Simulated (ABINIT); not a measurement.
# Sr2GaSbO6 (I4/m): changed settings of a GW run in ABINIT

Aim: change inputs of a GW run on Sr2GaSbO6 (I4/m) and see what moves.

Program: ABINIT 10.8.3. Level of theory: LDA and many-body steps on it, plane waves. Results are calculated unless marked as measured.

Report form: the programs' logs are mostly left out.

## 1. The structure

The structure is tetragonal, space group I4/m (No. 87). The conventional cell has a = 5.595 Å, b = 5.595 Å, c = 8.106 Å, α = 90.00°, β = 90.00°, γ = 90.00°. Nearest to Sr lie 12 O at 2.61 to 3.07 Å. Ga has 6 O at 2.00 to 2.04 Å nearest. Nearest to Sb lie 6 O at 2.01 Å. Nearest to O lie 1 Ga at 2.00 Å and 1 Sb at 2.01 Å and 4 Sr at 2.61 to 3.07 Å. O has 1 Sb at 2.01 Å and 1 Ga at 2.04 Å and 4 Sr at 2.80 Å nearest. Farther neighbours and most contacts between anions are not listed.

The cell and positions are those that the Materials Project relaxed with its own functionals (PBE, PBE+U or r2SCAN), kept fixed. Spin-orbit coupling is left out unless a step names it.

## 2. Screening, 2×2×2 mesh, 92 bands, screening to 87.1 eV

This step: ABINIT 10.8.3; RPA screening on LDA, plane waves, norm-conserving pseudopotentials.

The RPA dielectric matrix is built and inverted for each q.

Input file run.abi:

```
acell 3*1.0 Angstrom
rprim 
  -2.797294000000 2.797294000000 4.052986000000
  2.797294000000 -2.797294000000 4.052986000000
  2.797294000000 2.797294000000 -4.052986000000
ntypat 4
znucl 38 31 51 8
natom 10
typat 1 1 2 3 4 4 4 4 4 4
xred 
  0.750000000000 0.250000000000 0.500000000000
  0.250000000000 0.750000000000 0.500000000000
  0.000000000000 0.000000000000 0.000000000000
  0.500000000000 0.500000000000 0.000000000000
  0.791948000000 0.708613000000 0.500561000000
  0.291387000000 0.791948000000 0.083333333333
  0.708613000000 0.208052000000 0.916666666667
  0.208052000000 0.291387000000 0.499439000000
  0.747908000000 0.747908000000 0.000000000000
  0.252092000000 0.252092000000 0.000000000000
pp_dirpath "pseudos"
pseudos "Sr.upf, Ga.upf, Sb.upf, O.upf"
ecut 45
ngkpt 2 2 2
nshiftk 1
shiftk 0 0 0
kptopt 1
chksymbreak 0
istwfk *1
occopt 1
irdwfk 1
optdriver 3
nband 92
ecuteps 3.2
inclvkb 2
awtr 1
symchi 1
indata_prefix "in"
outdata_prefix "out"
tmpdata_prefix "tmp"
```

Command:

```bash
$ OMP_NUM_THREADS=1 mpirun -n 4 abinit run.abi > log
```

Run time: 58 s. Hardware: 4 MPI ranks of Arm Neoverse V1, shared host; peak memory 2.4 GiB; 3.8 min of CPU time.

This step gave:

* ε∞ with local fields, on this mesh, along the program's q direction: 6.133
* the same without local fields: 6.592
* plasma frequency: 32.97 eV
* plane waves in the screening matrix: 259

Local fields lower ε∞ by 7 %. On a Γ-centred mesh this coarse the value itself is usually too large, while a short band sum pulls it down.

## 3. Base

The self-energy is evaluated for the states that the input lists, and the levels follow from it, in one-shot runs by the linearised quasiparticle equation.

This step: G0W0 on LDA, plane waves, norm-conserving pseudopotentials.

Changes to run.abi since step 2:

```diff
@@ -31,8 +31,15 @@
 irdwfk 1
-optdriver 3
+optdriver 4
 nband 92
+gwcalctyp 0
+ecutsigx 45
+symsigma 1
+nkptgw 1
+kptgw 
+  0.0000000000 0.0000000000 0.0000000000
+bdgw 
+  49 52
 ecuteps 3.2
-inclvkb 2
-awtr 1
-symchi 1
+irdscr 1
+ppmodel 1
 indata_prefix "in"
```

Wall time 19 s (4 MPI ranks); peak memory 6.6 GiB; 76 s of CPU time.

This step gave:

```yaml
g0w0_gap_on_the_points_computed: 2.971 eV
starting_gap_on_the_mesh: 1.186 eV
k_of_the_valence_top: 0, 0, 0
k_of_the_conduction_bottom: 0, 0, 0
z_at_the_valence_top: 0.781
z_at_the_conduction_bottom: 0.821
least_direct_g0w0_gap_on_the_computed_points: 2.971 eV
```

The gap on the mesh goes from 1.19 eV to 2.97 eV, a correction of +1.78 eV.

## 4. Broadening of the poles

Changes to run.abi since step 3:

```diff
@@ -44,2 +44,3 @@
 ppmodel 1
+zcut 0.01 eV
 indata_prefix "in"
```

The job ended after 19 s (4 MPI ranks; peak memory 6.7 GiB).

Numbers from this step:

| Item | Value |
| --- | --- |
| G0W0 gap on the points computed | 2.971 eV |
| starting gap on the mesh | 1.186 eV |
| k of the valence top | 0, 0, 0 |
| k of the conduction bottom | 0, 0, 0 |
| Z at the valence top | 0.779 |
| Z at the conduction bottom | 0.821 |
| least direct G0W0 gap on the computed points | 2.971 eV |

Against G0W0 in ABINIT (2×2×2 mesh, 92 bands, screening to 87.1 eV, Godby-Needs plasmon pole), the gap moves by +0.000 eV.

## 5. No symmetry in the self-energy

Changes to run.abi since step 4:

```diff
@@ -35,3 +35,3 @@
 ecutsigx 45
-symsigma 1
+symsigma 0
 nkptgw 1
@@ -44,3 +44,2 @@
 ppmodel 1
-zcut 0.01 eV
 indata_prefix "in"
```

The job ended after 31 s (4 MPI ranks; peak memory 7.1 GiB).

Numbers from this step:

| Item | Value |
| --- | --- |
| G0W0 gap on the points computed | 2.969 eV |
| starting gap on the mesh | 1.186 eV |
| k of the valence top | 0, 0, 0 |
| k of the conduction bottom | 0, 0, 0 |
| least direct G0W0 gap on the computed points | 2.969 eV |

Against G0W0 in ABINIT (2×2×2 mesh, 92 bands, screening to 87.1 eV, Godby-Needs plasmon pole), the gap moves by −0.002 eV.

## 6. Smaller part of the screening matrix

Changes to run.abi since step 5:

```diff
@@ -35,3 +35,3 @@
 ecutsigx 45
-symsigma 0
+symsigma 1
 nkptgw 1
@@ -41,3 +41,3 @@
   49 52
-ecuteps 3.2
+ecuteps 0.8
 irdscr 1
```

Wall time 18 s (4 MPI ranks); peak memory 6.8 GiB; 71 s of CPU time.

Numbers from this step:

- G0W0 gap on the points computed: 3.875 eV
- starting gap on the mesh: 1.186 eV
- k of the valence top: 0, 0, 0
- k of the conduction bottom: 0, 0, 0
- Z at the valence top: 0.845
- Z at the conduction bottom: 0.86
- least direct G0W0 gap on the computed points: 3.875 eV

## 7. Scissors in G

Changes to run.abi since step 6:

```diff
@@ -41,5 +41,6 @@
   49 52
-ecuteps 0.8
+ecuteps 3.2
 irdscr 1
 ppmodel 1
+mbpt_sciss 0.5 eV
 indata_prefix "in"
```

It took 19 s on 4 MPI ranks; peak memory 6.7 GiB.

Numbers from this step:

| Quantity | Value |
| --- | --- |
| G0W0 gap on the points computed | 3.020 eV |
| starting gap on the mesh | 1.186 eV |
| k of the valence top | 0, 0, 0 |
| k of the conduction bottom | 0, 0, 0 |
| Z at the valence top | 0.781 |
| Z at the conduction bottom | 0.823 |
| least direct G0W0 gap on the computed points | 3.020 eV |

## 8. A keyword of another program

Changes to run.abi since step 7:

```diff
@@ -44,3 +44,3 @@
 ppmodel 1
-mbpt_sciss 0.5 eV
+nomega 100
 indata_prefix "in"
```

The job ended after 0.82 s (4 MPI ranks; peak memory 0.05 GiB).

The run stopped with an error after 0.82 s.

The program's words: Found token: `NOMEGA` in the input file. This name is not one of the registered input variable names (see Action: check your input file. Perhaps you mistyped the input variable, or specified "img", although this was not permitted for this input variable.

The fault put into this input: a keyword of another program.

## 9. Point off the mesh

Changes to run.abi since step 8:

```diff
@@ -38,5 +38,5 @@
 kptgw 
-  0.0000000000 0.0000000000 0.0000000000
+  0.137 0.291 0
 bdgw 
-  49 52
+  50 51
 ecuteps 3.2
@@ -44,3 +44,2 @@
 ppmodel 1
-nomega 100
 indata_prefix "in"
```

Wall time 4 s (4 MPI ranks); peak memory 0.19 GiB.

The run stopped with an error after 4 s.

The program's words: k-point [ 1.3700E-01,  2.9100E-01,  0.0000E+00]  not in the list of k points treated in the preparatory SCF run. Change kptgw, or shiftk of previous run.

The fault put into this input: point off the mesh.

## 10. The runs together

Times are wall times on 4 MPI ranks of Arm Neoverse V1, shared host, good to a factor of about two. A run's time includes the screening step that it read.

```csv
run,mesh,bands,screening cutoff (eV),DFT gap (eV),gap on the mesh (eV),direct (eV),ε∞ used,time
base,2×2×2,92,87.1,1.186,2.971,2.971,6.13,77 s
broadening of the poles,2×2×2,92,87.1,1.186,2.971,2.971,6.13,77 s
no symmetry in the self-energy,2×2×2,92,87.1,1.186,2.969,2.969,6.13,89 s
smaller part of the screening matrix,2×2×2,92,21.8,1.186,3.875,3.875,6.13,76 s
scissors in G,2×2×2,92,87.1,1.186,3.020,3.020,6.13,77 s
```

## 11. Summary of results

| Item | Value |
| --- | --- |
| base | 2.971 eV |
| broadening of the poles | 2.971 eV |
| no symmetry in the self-energy | 2.969 eV |
| smaller part of the screening matrix | 3.875 eV |
| scissors in G | 3.020 eV |
| known limits | not at the basis limit; no spin-orbit coupling; coarse k mesh |

Broadening of the poles: no change against base (keys changed: zcut). No symmetry in the self-energy: −0.002 eV against base (keys changed: symsigma). Smaller part of the screening matrix: +0.904 eV against base (keys changed: ecuteps). Scissors in G: +0.049 eV against base (keys changed: mbpt_sciss). Bands and cutoff are finite, so the gap is not at the basis limit. The miss can reach some tenths of an eV and take either sign; the mesh is an error of its own. In the G0W0 runs levels were corrected at 1 k point alone, so a gap called «on the mesh» is the least over those, and an edge elsewhere would be missed. The 2×2×2 mesh is coarse for this cell, which bears on the long-range parts of exchange and screening. The many-body steps are scalar-relativistic: spin-orbit coupling is not in them.

[Paths, hosts, dates, memory and timing lines, banners, echoed tables and standing remarks are left out of the program output.]

[Logs are printed without paths, hosts, clocks, repeated set-up lines and the standing remarks that a program may print on its own settings, such as how far it seeks lower states.]

[Runs of the session that timed out or met a known fault of the program may be left out.]

[Hosts, paths, dates, database ids (printed as entryN), source tags and the programs' standing remarks are cut or masked in the printed files.]

[G0W0 gaps are taken among the corrected bands and points alone; a level outside them can change the order at an edge.]

[Where the unnamed code stands beside ABINIT at settings called matched, ABINIT's density can come from a denser mesh and the files from another edition; pairs whose starting gaps differed by over 0.03 eV were left out, so agreement reads better than it is.]
